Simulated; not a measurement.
**Collinear magnetic orders of CrAgSe2**

Wanted: the moments of CrAgSe2 and the energy of each order that was tried.

Calculated with an electronic-structure code; PBEsol with U = 3.5 eV on Cr d; plane-wave spin-polarised DFT, collinear, default PAW files, self-consistent single point.

**Measured values to reproduce.**

“The planar triangular S=3/2 magnet AgCrSe2: magnetic frustration, short range correlations, and field tuned anisotropic cycloidal magnetic order” (2021, arxiv:2109.02582) reports for AgCrSe2, hexagonal delafossite-type, polar R3m, by neutron powder diffraction, Rietveld refinement (polycrystalline powder, 1.5 K): moment (ordered Cr moment) 2.53 ± 0.05 μB [ordered moment reduced below the saturation value, possibly by structural disorder or …].

**1. The starting structure**

The structure is trigonal, space group R3m (No. 160). The conventional cell has a = 3.682 Å, b = 3.682 Å, c = 21.230 Å, α = 90.00°, β = 90.00°, γ = 120.00°. Nearest to Cr lie 6 Se at 2.46 to 2.59 Å. Ag has 4 Se at 2.46 to 2.85 Å nearest. Nearest to Se lie 1 Ag at 2.46 Å and 3 Cr at 2.59 Å. Nearest to Se lie 3 Cr at 2.46 Å and 3 Ag at 2.85 Å. Farther neighbours and most contacts between anions are not listed.

**2. Order 1, typed as ferro +**

The first start has every moment pointing the same way.

Contents of input.yaml:

```yaml
crystal:
  lattice:
    - [1.841, 1.0629018456, 7.0766666667]
    - [-1.841, 1.0629018456, 7.0766666667]
    - [0.0, -2.1258036912, 7.0766666667]
  atoms:
    - { symbol: Cr, position: [0.0, 0.0, 0.0], spin: 3.0 }
    - { symbol: Ag, position: [0.148, 0.148, 0.148] }
    - { symbol: Se, position: [0.264, 0.264, 0.264] }
    - { symbol: Se, position: [0.725, 0.725, 0.725] }
magnetization:
  spin_polarized: true
kpoints:
  mp_grid: { grid: [10, 10, 10] }
hamiltonian:
  xc: pbesol
  hubbard: { sites: [{ species: Cr, l: d, u_eff: 3.5 }] }
scf:
  occupations: { method: fermi_dirac, width: 0.05 }
checkpoint:
  write: ground.run
  compress: false
  write_wavefunctions: false
  write_every: 100000
```

Command:

```bash
$ dft run input.yaml --threads 4 --pin off --max-ram 8192MiB --backend cpu --events-out ev --progress --plain --runs-dir out
```

Numbers of over 12 decimals in the logs are rounded to 6 here.

Output:

```text
basis.fft_grid_basis auto: the FFT boxes are laid along the combinations [[1, 0, -1], [0, 1, -1], [0, 0, 1]] of the cell's own vectors, 3.682, 3.682 and 7.389 Å long. The dense box has 25×25×50 points. Along the cell's own vectors, as sized, it would have 50×50×50, 4.00 times as many. Of the 6 symmetry operations that the crystal satisfies within crystal.symmetry.tolerance (time reversal apart; of a slab, those that  [...]
Cr: projections on atomic orbitals take those of the free atom [Ne] 3s2 3p6 3d5 4s1, of charge +0.00 (hamiltonian.pseudopotentials.projection_atoms); the dataset's partial waves leave at most 7.0e-7 of an orbital's norm unspanned inside its sphere
Ag: projections on atomic orbitals take those of the free atom [Ar 3d10] 4s2 4p6 4d10 5s1, of charge +0.00 (hamiltonian.pseudopotentials.projection_atoms); the dataset's partial waves leave at most 1.2e-5 of an orbital's norm unspanned inside its sphere
Se: projections on atomic orbitals take those of the free atom [Ar] 3d10 4s2 4p4, of charge +0.00 (hamiltonian.pseudopotentials.projection_atoms); the dataset's partial waves leave at most 2.3e-6 of an orbital's norm unspanned inside its sphere
Engine: dft, aarch64-unknown-linux-gnu
Pseudopotentials: kind: paw
Pseudopotential: Cr, paw, valence charge 14, recommended cutoff 420 eV (normal), Cr.paw
Pseudopotential: Ag, paw, valence charge 19, recommended cutoff 420 eV (normal), Ag.paw
Pseudopotential: Se, paw, valence charge 16, recommended cutoff 420 eV (normal), Se.paw
Functional definition: PBEsol
  exchange = pbesol_x
  correlation = pbesol_c
Crystal: 4 atoms, lattice volume = 83.086 Å³
Basis set: ecut = 420 eV, 1637 PW (Γ), FFT grids on a1−a3, a2−a3, a3
Bands: 41, of which v1, the nominal top of the filled ones, is band 33 counted from 1 (32 counted from 0)
Symmetry: 6 space group operations
Space group: R3m (ITA 160), of the structure as read, at distance tolerance 4.4e-5 Å
Magnetic group: BNS 160.65 (UNI 1295), of the structure as read, at distance tolerance 4.4e-5 Å
k-points: 116 of 1000 (time reversal used)
Non-local potential: Cr, projectors of the file, l = 0: 3, l = 1: 2, l = 2: 3, l = 3: 1
Non-local potential: Ag, projectors of the file, l = 0: 3, l = 1: 2, l = 2: 2, l = 3: 1
Non-local potential: Se, projectors of the file, l = 0: 2, l = 1: 2, l = 2: 3, l = 3: 1
PAW form: soft (Blöchl's): semilocal exchange-correlation on the pseudo side does not see the compensation charge
PAW frozen core: Cr, regenerated for the run's functional, and the local potential with it (the file was generated under x = pbe(κ = 0.804, μ = 0.219515), c = pbe(β = 0.066725))
PAW frozen core: Ag, regenerated for the run's functional, and the local potential with it (the file was generated under x = pbe(κ = 0.804, μ = 0.219515), c = pbe(β = 0.066725))
PAW frozen core: Se, regenerated for the run's functional, and the local potential with it (the file was generated under x = pbe(κ = 0.804, μ = 0.219515), c = pbe(β = 0.066725))
PAW one-centre angular grid: Cr, 590 points (default); XC on 64 Gauss nodes
PAW one-centre angular grid: Ag, 590 points (default); XC on 64 Gauss nodes
PAW one-centre angular grid: Se, 590 points (default); XC on 64 Gauss nodes
Initial density: superposition of atomic densities (chi_scale 0.1, normalization cell, long waves kept (reshape's long-wave potential 0.12 eV rms))
Starting moments: Σ|m| = 3 μB on 1 of 4 sites
Initial wavefunctions: pseudopotential atomic-orbital guess
Functional: x = pbesol(κ = 0.804, μ = 0.123457), c = pbesol(β = 0.046)
SCF iter   1: F=—  HF=-21719.328657 eV  |F-HF|=—  |Δ(HF+E_count)|=         —  Δρ=5.45e-2 (↑5.45e-2 ↓2.67e-2)  dr2=1.14e1  dr2_m=3.52e-1  M=3.084 μB ∫|m|=4.151 μB  β_m=1.00  ethr=3.10e-3  ⟨swp⟩=5.6  Hψ=32335  notcnv=0  defer=14
preconditioner: auto → Kerker (q_TF=auto, 2.619 Å⁻¹)  [metal: Δε(μ)=0.012 eV  Ē_g=8.665 eV  σ=0.050 eV  W_gap=0.06  n_scr=28 (ndim 8)  ℏωp=21.9 eV  f_vac=0.043  D(μ)=1.21/eV (n_scr^D=2)]
spin=Collinear: Kerker preconditioning applied to the charge; magnetization (m = ρ↑ − ρ↓) channel mixes plain (no charge-response kernel on spin).
SCF iter   2: F=—  HF=-21718.824901 eV  |F-HF|=—  |Δ(HF+E_count)|=   5.04e-1  Δρ=1.77e-2 (↑1.77e-2 ↓1.28e-2)  dr2=2.12e0  dr2_m=3.05e-2  M=3.004 μB ∫|m|=4.226 μB  β_m=1.00  ethr=3.10e-3  ⟨swp⟩=2.5  Hψ=15230  notcnv=0  defer=496
SCF iter   3: F=—  HF=-21718.876835 eV  |F-HF|=—  |Δ(HF+E_count)|=   5.19e-2  Δρ=1.16e-2 (↑1.16e-2 ↓9.86e-3)  dr2=1.24e0  dr2_m=2.75e-3  M=3.002 μB ∫|m|=4.273 μB  β_m=1.00  ethr=3.10e-3  ⟨swp⟩=2.0  Hψ=10491  notcnv=0  defer=496
SCF iter   4: F=—  HF=-21718.742304 eV  |F-HF|=—  |Δ(HF+E_count)|=   1.35e-1  Δρ=4.40e-3 (↑4.40e-3 ↓3.12e-3)  dr2=1.11e-1  dr2_m=2.08e-3  M=3.002 μB ∫|m|=4.290 μB  β_m=1.00  ethr=1.91e-3  ⟨swp⟩=2.7  Hψ=14628  notcnv=0  defer=503
SCF iter   5: F=—  HF=-21718.774565 eV  |F-HF|=—  |Δ(HF+E_count)|=   3.23e-2  Δρ=4.96e-3 (↑4.96e-3 ↓2.69e-3)  dr2=7.18e-2  dr2_m=2.72e-3  M=3.001 μB ∫|m|=4.230 μB  β_m=0.30  ethr=1.71e-4  ⟨swp⟩=2.1  Hψ=12789  notcnv=0  defer=489
SCF iter   6: F=—  HF=-21718.793681 eV  |F-HF|=—  |Δ(HF+E_count)|=   1.91e-2  Δρ=1.95e-3 (↑1.37e-3 ↓1.95e-3)  dr2=8.54e-3  dr2_m=3.33e-4  M=3.003 μB ∫|m|=4.240 μB  β_m=1.00  ethr=1.10e-4  ⟨swp⟩=2.0  Hψ=13349  notcnv=0  defer=489
SCF iter   7: F=—  HF=-21718.812470 eV  |F-HF|=—  |Δ(HF+E_count)|=   1.88e-2  Δρ=1.32e-3 (↑1.12e-3 ↓1.32e-3)  dr2=5.68e-3  dr2_m=4.70e-5  M=3.003 μB ∫|m|=4.223 μB  β_m=0.30  ethr=1.31e-5  ⟨swp⟩=2.3  Hψ=13550  notcnv=0  defer=488
SCF iter   8: F=—  HF=-21718.820253 eV  |F-HF|=—  |Δ(HF+E_count)|=   7.78e-3  Δρ=8.37e-4 (↑6.24e-4 ↓8.37e-4)  dr2=1.30e-3  dr2_m=1.15e-4  M=3.003 μB ∫|m|=4.207 μB  β_m=0.30  ethr=8.74e-6  ⟨swp⟩=2.0  Hψ=14674  notcnv=0  defer=489
Mixer restart at iter 8: flushing history
spin-set hold released at iteration 8 (site moments contracting): the magnetisation degrees of freedom join the quasi-Newton model from the next iteration; the mixer history was flushed
SCF iter   9: F=—  HF=-21718.825693 eV  |F-HF|=—  |Δ(HF+E_count)|=   5.44e-3  Δρ=1.23e-3 (↑1.23e-3 ↓5.58e-4)  dr2=7.59e-4  dr2_m=5.02e-4  M=3.003 μB ∫|m|=4.184 μB  β_m=0.65  ethr=2.00e-6  ⟨swp⟩=1.5  Hψ=9419  notcnv=0  defer=489
SCF iter  10: F=—  HF=-21718.832431 eV  |F-HF|=—  |Δ(HF+E_count)|=   6.74e-3  Δρ=1.43e-3 (↑1.43e-3 ↓4.27e-4)  dr2=1.68e-3  dr2_m=6.07e-4  M=3.002 μB ∫|m|=4.153 μB  β_m=0.82  ethr=1.17e-6  ⟨swp⟩=2.0  Hψ=14241  notcnv=0  defer=489
SCF iter  11: F=—  HF=-21718.835203 eV  |F-HF|=—  |Δ(HF+E_count)|=   2.77e-3  Δρ=1.29e-3 (↑1.29e-3 ↓1.57e-4)  dr2=1.79e-3  dr2_m=3.69e-4  M=3.002 μB ∫|m|=4.107 μB  β_m=0.86  ethr=1.17e-6  ⟨swp⟩=2.1  Hψ=12795  notcnv=0  defer=489
SCF iter  12: F=—  HF=-21718.835206 eV  |F-HF|=—  |Δ(HF+E_count)|=   2.91e-6  Δρ=2.28e-4 (↑7.10e-5 ↓2.28e-4)  dr2=6.73e-5  dr2_m=7.83e-6  M=3.003 μB ∫|m|=4.098 μB  β_m=0.93  ethr=1.17e-6  ⟨swp⟩=2.1  Hψ=16100  notcnv=0  defer=489
SCF iter  13: F=—  HF=-21718.835220 eV  |F-HF|=—  |Δ(HF+E_count)|=   1.39e-5  Δρ=7.08e-5 (↑4.03e-5 ↓7.08e-5)  dr2=1.22e-5  dr2_m=1.08e-6  M=3.003 μB ∫|m|=4.092 μB  β_m=0.88  ethr=1.04e-7  ⟨swp⟩=2.0  Hψ=14585  notcnv=0  defer=489
SCF iter  14: F=—  HF=-21718.835218 eV  |F-HF|=—  |Δ(HF+E_count)|=   1.59e-6  Δρ=5.94e-5 (↑5.94e-5 ↓1.73e-5)  dr2=5.27e-6  dr2_m=4.24e-7  M=3.003 μB ∫|m|=4.089 μB  β_m=0.94  ethr=1.88e-8  ⟨swp⟩=2.0  Hψ=14248  notcnv=0  defer=489
SCF iter  15: F=—  HF=-21718.835218 eV  |F-HF|=—  |Δ(HF+E_count)|=   5.02e-7  Δρ=9.05e-6 (↑9.05e-6 ↓8.15e-6)  dr2=1.12e-6  dr2_m=2.25e-9  M=3.003 μB ∫|m|=4.089 μB  β_m=0.94  ethr=8.10e-9  ⟨swp⟩=2.2  Hψ=14112  notcnv=0  defer=489
SCF iter  16: F=—  HF=-21718.835218 eV  |F-HF|=—  |Δ(HF+E_count)|=   1.30e-7  Δρ=1.32e-5 (↑1.32e-5 ↓6.33e-6)  dr2=4.91e-7  dr2_m=1.79e-8  M=3.003 μB ∫|m|=4.089 μB  β_m=0.88  ethr=1.72e-9  ⟨swp⟩=3.0  Hψ=16638  notcnv=0  defer=489
iter 17 met the thresholds in force, and the SCF goes on: an eigenvalue changes by 0.98 meV, over its tolerance of 0.50 meV (output.eigenvalues, Limitations)
SCF iter  17: F=-21718.835217 eV  HF=-21718.835217 eV  |F-HF|=6.07e-8  |Δ(HF+E_count)|=   8.31e-8  Δρ=5.01e-6 (↑5.01e-6 ↓2.22e-6)  dr2=8.44e-8  dr2_m=2.52e-9  M=3.003 μB ∫|m|=4.089 μB  β_m=0.94  ethr=1.54e-10  ⟨swp⟩=1.1  Hψ=27002  notcnv=0
SCF iter  18: F=-21718.835217 eV  HF=-21718.835217 eV  |F-HF|=4.11e-9  |Δ(HF+E_count)|=   9.47e-9  Δρ=1.09e-6 (↑1.09e-6 ↓7.33e-7)  dr2=4.77e-9  dr2_m=6.80e-11  M=3.003 μB ∫|m|=4.089 μB  ethr=1.30e-10  ⟨swp⟩=1.1  Hψ=23235  notcnv=0
SCF 1 converged in 18 iterations: F = -21718.835217 eV  dr2 = 4.77e-9
  greatest PAW one-centre occupation: 1.001 electrons in one spin orbital (limit 2), on the Ag atom at site 1 (counted from 0), in its partial waves of l = 0
SCF converged after 18 iterations
an eigenvalue changed by more than its tolerance at an iteration that met the thresholds in force, so the SCF went on 1 time: the last check found none over its tolerance
Magnetization: 3.0028 μB (34.0014 up, 30.9986 down)
Absolute magnetization: 4.0652 μB (∫|ρ↑−ρ↓|, with the PAW one-centre terms)
Spin contamination: 0.2918 ħ² per cell (⟨S²⟩ above its minimum at these occupations)
Per-site moments (μB) at R_I (Å): [(3.098165, 1.014844), (-0.029911, 1.015856), (-0.203997, 1.015856), (-0.134028, 1.014844)]
Free energy (F): -21718.835217 eV
Harris-Foulkes:  -21718.835217 eV  (|F-HF|=4.11e-9)
Internal energy: -21718.832928 eV  (E = F + TS)
E sigma→0 (E₀):  -21718.834073 eV
Entropy (-TS):   -0.002290 eV (-0.572 meV/atom)
Fermi energy:    10.869916 eV
--- Per-component energies (eV) ---
  E_band       = -1296.378308
  E_kinetic    = 1108.094272
  E_local      = -9263.002271  (includes V_loc(G=0)·N_el)
  E_nonlocal   = -1016.067829
  E_hartree    = 4353.084934
  E_xc         = -527.182175
  E_vxc        = -605.732951  (∫ρ·V_xc dr)
  E_hubbard    = 1.844687  (on-site DFT+U / exact-exchange correction)
  E_vhub       = -4.698337  (the Hubbard potential's part of the band-sum identity)
  E_paw        = -8742.484545  (= ΣΔE_a)
  E_vpaw       = -221.142953  (= ΣTr[D̂ρ^β])
  E_aug_tail   = -0.000518  (compensation charges beyond the density's cutoff)
  E_ewald      = -7635.619120
  E_core_change = 2.499639  (= ΣΔE_core)
  E_smearing   = -0.002290  (= −TS)
  E_closure    = 0.000000  (closes the sum)
  Σ components = -21718.835217   (vs F -21718.835217, Δ=0.00e0)
Occupation matrices written to <dir>
```

Elapsed: 33 s, on 4 threads of Arm Neoverse V1, shared host; peak memory 0.91 GiB.

The column dr2 measures how far the density is from self-consistency, as an energy; F and HF (Harris–Foulkes) agree once it is small.

Site moment by atom:

```
atom  site moment (μB)
 Cr1              3.10
 Ag2             -0.03
 Se3             -0.20
 Se4             -0.13
```

The run ends ferromagnetic, with moments up to 3.10 μB.

**3. Run 2 (antiferro q=(0,0,1/2) +−)**

Wavevectors q are in fractions of the reciprocal vectors of the first cell as typed.

Opposed moments come next; the k mesh has the same density, so that energies compare.

To compare like with like, the orbital state of the lowest run so far is carried over.

The cell is doubled to 8 atoms to hold this order.

Contents of input.yaml:

```yaml
crystal:
  lattice:
    - [1.841, 1.0629018456, 7.0766666667]
    - [-1.841, 1.0629018456, 7.0766666667]
    - [0.0, -4.2516073824, 14.1533333334]
  atoms:
    - { symbol: Cr, position: [0.0, 0.0, 0.0], spin: 3.0 }
    - { symbol: Cr, position: [0.0, 0.0, 0.5], spin: -3.0 }
    - { symbol: Ag, position: [0.148, 0.148, 0.074] }
    - { symbol: Ag, position: [0.148, 0.148, 0.574] }
    - { symbol: Se, position: [0.264, 0.264, 0.132] }
    - { symbol: Se, position: [0.264, 0.264, 0.632] }
    - { symbol: Se, position: [0.725, 0.725, 0.3625] }
    - { symbol: Se, position: [0.725, 0.725, 0.8625] }
magnetization:
  spin_polarized: true
kpoints:
  mp_grid: { grid: [10, 10, 5] }
hamiltonian:
  xc: pbesol
  hubbard:
    occupation_matrices:
      a0_more:
        matrix:
          - [0.984, 0.0, 0.0, 0.0, 0.0]
          - [0.0, 0.7149, 0.0, 0.0, 0.1808]
          - [0.0, 0.0, 0.7149, 0.1808, 0.0]
          - [0.0, 0.0, 0.1808, 0.8649, 0.0]
          - [0.0, 0.1808, 0.0, 0.0, 0.8649]
      a0_less:
        matrix:
          - [0.0608, 0.0, 0.0, 0.0, 0.0]
          - [0.0, 0.1772, 0.0, 0.0, -0.0829]
          - [0.0, 0.0, 0.1772, -0.0829, 0.0]
          - [0.0, 0.0, -0.0829, 0.117, 0.0]
          - [0.0, -0.0829, 0.0, 0.0, 0.117]
    sites:
      - { site: 0, l: d, u_eff: 3.5, starting_ns: [{ spin: up, occupation_matrix: a0_more }, { spin: down, occupation_matrix: a0_less }] }
      - { site: 1, l: d, u_eff: 3.5, starting_ns: [{ spin: up, occupation_matrix: a0_less }, { spin: down, occupation_matrix: a0_more }] }
scf:
  occupations: { method: fermi_dirac, width: 0.05 }
  lower_state_search: "off"
checkpoint:
  write: ground.run
  compress: false
  write_wavefunctions: false
  write_every: 100000
output:
  write_density: true
  write_potential: true
  elf: true
  volumetric_format: npy
```

Output:

```text
[...]
Crystal: 8 atoms, lattice volume = 166.172 Å³
Basis set: ecut = 420 eV, 3269 PW (Γ)
Bands: 82, of which v1, the nominal top of the filled ones, is band 65 counted from 1 (64 counted from 0)
Symmetry: 2 space group operations
[...]
k-points: 141 of 500 (time reversal used)
[...]
Starting moments: Σ|m| = 6 μB on 2 of 8 sites
Starting magnetic order: antiferromagnet; a translation exchanges its spin sublattices: spin-degenerate at every k-point
[...]
SCF iter   1: F=—  HF=-43438.693250 eV  |F-HF|=—  |Δ(HF+E_count)|=         —  Δρ=3.67e-2 (↑3.67e-2 ↓3.67e-2)  dr2=1.70e1  dr2_m=5.32e-1  M=0.000 μB ∫|m|=7.649 μB  β_m=1.00  ethr=3.10e-3  ⟨swp⟩=5.3  Hψ=37257  notcnv=0  defer=104
[...]
SCF iter   2: F=—  HF=-43438.003076 eV  |F-HF|=—  |Δ(HF+E_count)|=   6.90e-1  Δρ=1.57e-2 (↑1.57e-2 ↓1.57e-2)  dr2=3.64e0  dr2_m=5.80e-2  M=0.000 μB ∫|m|=7.634 μB  β_m=1.00  ethr=3.10e-3  ⟨swp⟩=2.2  Hψ=19773  notcnv=0  defer=1005
[...]
spin=Collinear: Resta preconditioning applied to the charge; magnetization (m = ρ↑ − ρ↓) channel mixes plain (no charge-response kernel on spin).
SCF iter   3: F=—  HF=-43437.807142 eV  |F-HF|=—  |Δ(HF+E_count)|=   1.96e-1  Δρ=9.89e-3 (↑9.89e-3 ↓9.89e-3)  dr2=1.74e0  dr2_m=3.28e-3  M=0.000 μB ∫|m|=7.714 μB  β_m=1.00  ethr=2.80e-3  ⟨swp⟩=2.0  Hψ=12107  notcnv=0  defer=1017
[...]
SCF iter  17: F=—  HF=-43437.551727 eV  |F-HF|=—  |Δ(HF+E_count)|=   3.80e-5  Δρ=1.55e-4 (↑1.55e-4 ↓1.55e-4)  dr2=2.63e-5  dr2_m=3.22e-5  M=0.000 μB ∫|m|=7.648 μB  β_m=0.30  ethr=1.34e-8  ⟨swp⟩=2.0  Hψ=11667  notcnv=0  defer=989
[...]
spin-set hold released at iteration 17 (site moments' squared step at or under half its running peak, from the soft ceiling on): the magnetisation degrees of freedom join the quasi-Newton model from the next iteration; the mixer history was flushed
SCF iter  18: F=—  HF=-43437.551751 eV  |F-HF|=—  |Δ(HF+E_count)|=   2.42e-5  Δρ=1.14e-4 (↑1.14e-4 ↓1.14e-4)  dr2=2.70e-6  dr2_m=1.95e-5  M=0.000 μB ∫|m|=7.646 μB  β_m=0.65  ethr=1.34e-8  ⟨swp⟩=2.0  Hψ=15082  notcnv=0  defer=989
[...]
SCF iter  21: F=-43437.551814 eV  HF=-43437.551814 eV  |F-HF|=2.48e-8  |Δ(HF+E_count)|=   6.86e-7  Δρ=1.75e-6 (↑1.75e-6 ↓1.75e-6)  dr2=3.06e-8  dr2_m=7.51e-10  M=0.000 μB ∫|m|=7.633 μB  ethr=7.69e-11  ⟨swp⟩=9.6  Hψ=45280  notcnv=0
SCF 1 converged in 21 iterations: F = -43437.551814 eV  dr2 = 3.06e-8
[...]
SCF converged after 21 iterations
Magnetization: 0.0000 μB (65.0000 up, 65.0000 down)
Absolute magnetization: 7.6410 μB (∫|ρ↑−ρ↓|, with the PAW one-centre terms)
[...]
Per-site moments (μB) at R_I (Å): [(3.037531, 1.014844), (-3.037531, 1.014844), (-0.000764424, 1.015856), (0.000764424, 1.015856), (-0.061001, 1.015856), (0.061001, 1.015856), (0.039688, 1.014844), (-0.039688, 1.014844)]
Free energy (F): -43437.551814 eV
[...]
Internal energy: -43437.550000 eV  (E = F + TS)
E sigma→0 (E₀):  -43437.550907 eV
Entropy (-TS):   -0.001814 eV (-0.227 meV/atom)
Fermi energy:    10.939206 eV
[...]
--- Specified on-site occupations, and those of the state reported ---
  electrons in the specified blocks: 9.5856 specified, 9.5719 found
  site 1 (l=d) ↓: largest change of an orbital's occupation 0.0335; electrons 4.1436 specified, 4.1119 found; spectral distance 0.0317
  site 0 (l=d) ↑: largest change of an orbital's occupation 0.0335; electrons 4.1436 specified, 4.1119 found; spectral distance 0.0317
[...]
--- Band table (eV; the first three rows and the last of 282) ---
  k-point 0 ↑: bands = [... 61 lower, 9.4088, 9.6916, 10.8635, 10.8704, 11.9379, 12.1634, 12.1883, 13.1806, ... 13 higher]
  k-point 1 ↑: bands = [... 61 lower, 9.5961, 9.9411, 10.1634, 10.7188, 11.6842, 12.2784, 12.5931, 13.1686, ... 13 higher]
  k-point 2 ↑: bands = [... 61 lower, 9.8955, 9.9022, 10.2415, 10.4205, 11.1634, 12.4055, 12.8123, 13.1690, ... 13 higher]
  k-point 140 ↓: bands = [... 61 lower, 9.1428, 9.6593, 9.7766, 10.0895, 11.3048, 12.7314, 12.7821, 13.3568, ... 13 higher]
Occupation matrices written to <dir>
```

Run time: 1.9 min. Hardware: 4 threads; peak memory 2.7 GiB; 7.6 min of CPU time.

Site moment by atom:

```
atom  site moment (μB)
 Cr1              3.04
 Cr2             -3.04
 Ag3              0.00
 Ag4              0.00
 Se5             -0.06
 Se6              0.06
 Se7              0.04
 Se8             -0.04
```

The run ends antiferromagnetic, with moments up to 3.04 μB, 14.8 meV an atom above the first run in free energy.

**4. Energies of the orders**

Lowest of the starts tried; no proof of the ground state. Ranking, by row:

```
             typed order        final state  order kept  energy over the lowest (meV an atom)  energy (meV a magnetic atom)  largest moment (μB)  net moment (μB a cell)  atoms
                 ferro +      ferromagnetic         yes                                     0                             0                3.098                   3.003      4
antiferro q=(0,0,1/2) +-  antiferromagnetic         yes                                 14.83                         59.31                3.038                       0      8
```

**5. Outcome**

| Item | Value |
| --- | --- |
| lowest state found | ferromagnetic (typed ferro +) |
| largest site moment in that state | 3.10 μB |
| net moment a cell in that state | 3 μB |
| next state | antiferromagnetic, 59.3 meV a magnetic atom higher |

In words: Of the runs that finished, the ferromagnetic state from the start «ferro +» lies lowest, with moments up to 3.10 μB, 59 meV a magnetic atom below the next, an antiferromagnetic state. The moments on Cr change by no more than 2 % between the orders, so they keep their size.

What this leaves open: Only free energies at a smearing of 0.05 eV are compared; with states at the Fermi level the differences shift at zero width. Only 2 distinct collinear end states were compared; further patterns, canted and longer-period orders are not in the ranking. Computed site moments are spin alone, inside a sphere; measured ones hold the orbital part as well. The cell is a database entry; whether it is the phase that this substance takes at low temperature was not checked, so the results belong to this structure alone. This state has no gap, for one spin at least. Whether the real crystal is a metal was not checked: correlation or a distortion that this level or cell lacks can open a gap in such compounds, and a U can create order in a metal.

Comparison with the measured values:

| quantity | measured | PBEsol with U = 3.5 eV on Cr d |
| --- | --- | --- |
| moment (Cr) (μB) | 2.53 | 3.10 (+22.5 %) |

Measured values from arxiv:2109.02582 (2021).

Verdict: The moment is off by +22.5 %. No cell relaxation is part of this session.

[Logs and program files are shortened in this print: banners, set-up blocks, solver, clock and traceback lines can be left out without a mark of their own.]

[Logs are printed without paths, hosts, clocks, repeated set-up lines and the standing remarks that a program may print on its own settings, such as how far it seeks lower states.]

[Hosts, paths, dates, database ids (printed as entryN), source tags and the programs' standing remarks are cut or masked in the printed files.]

[Where a cell is said to come from a database of computed structures, the database is the Materials Project.]
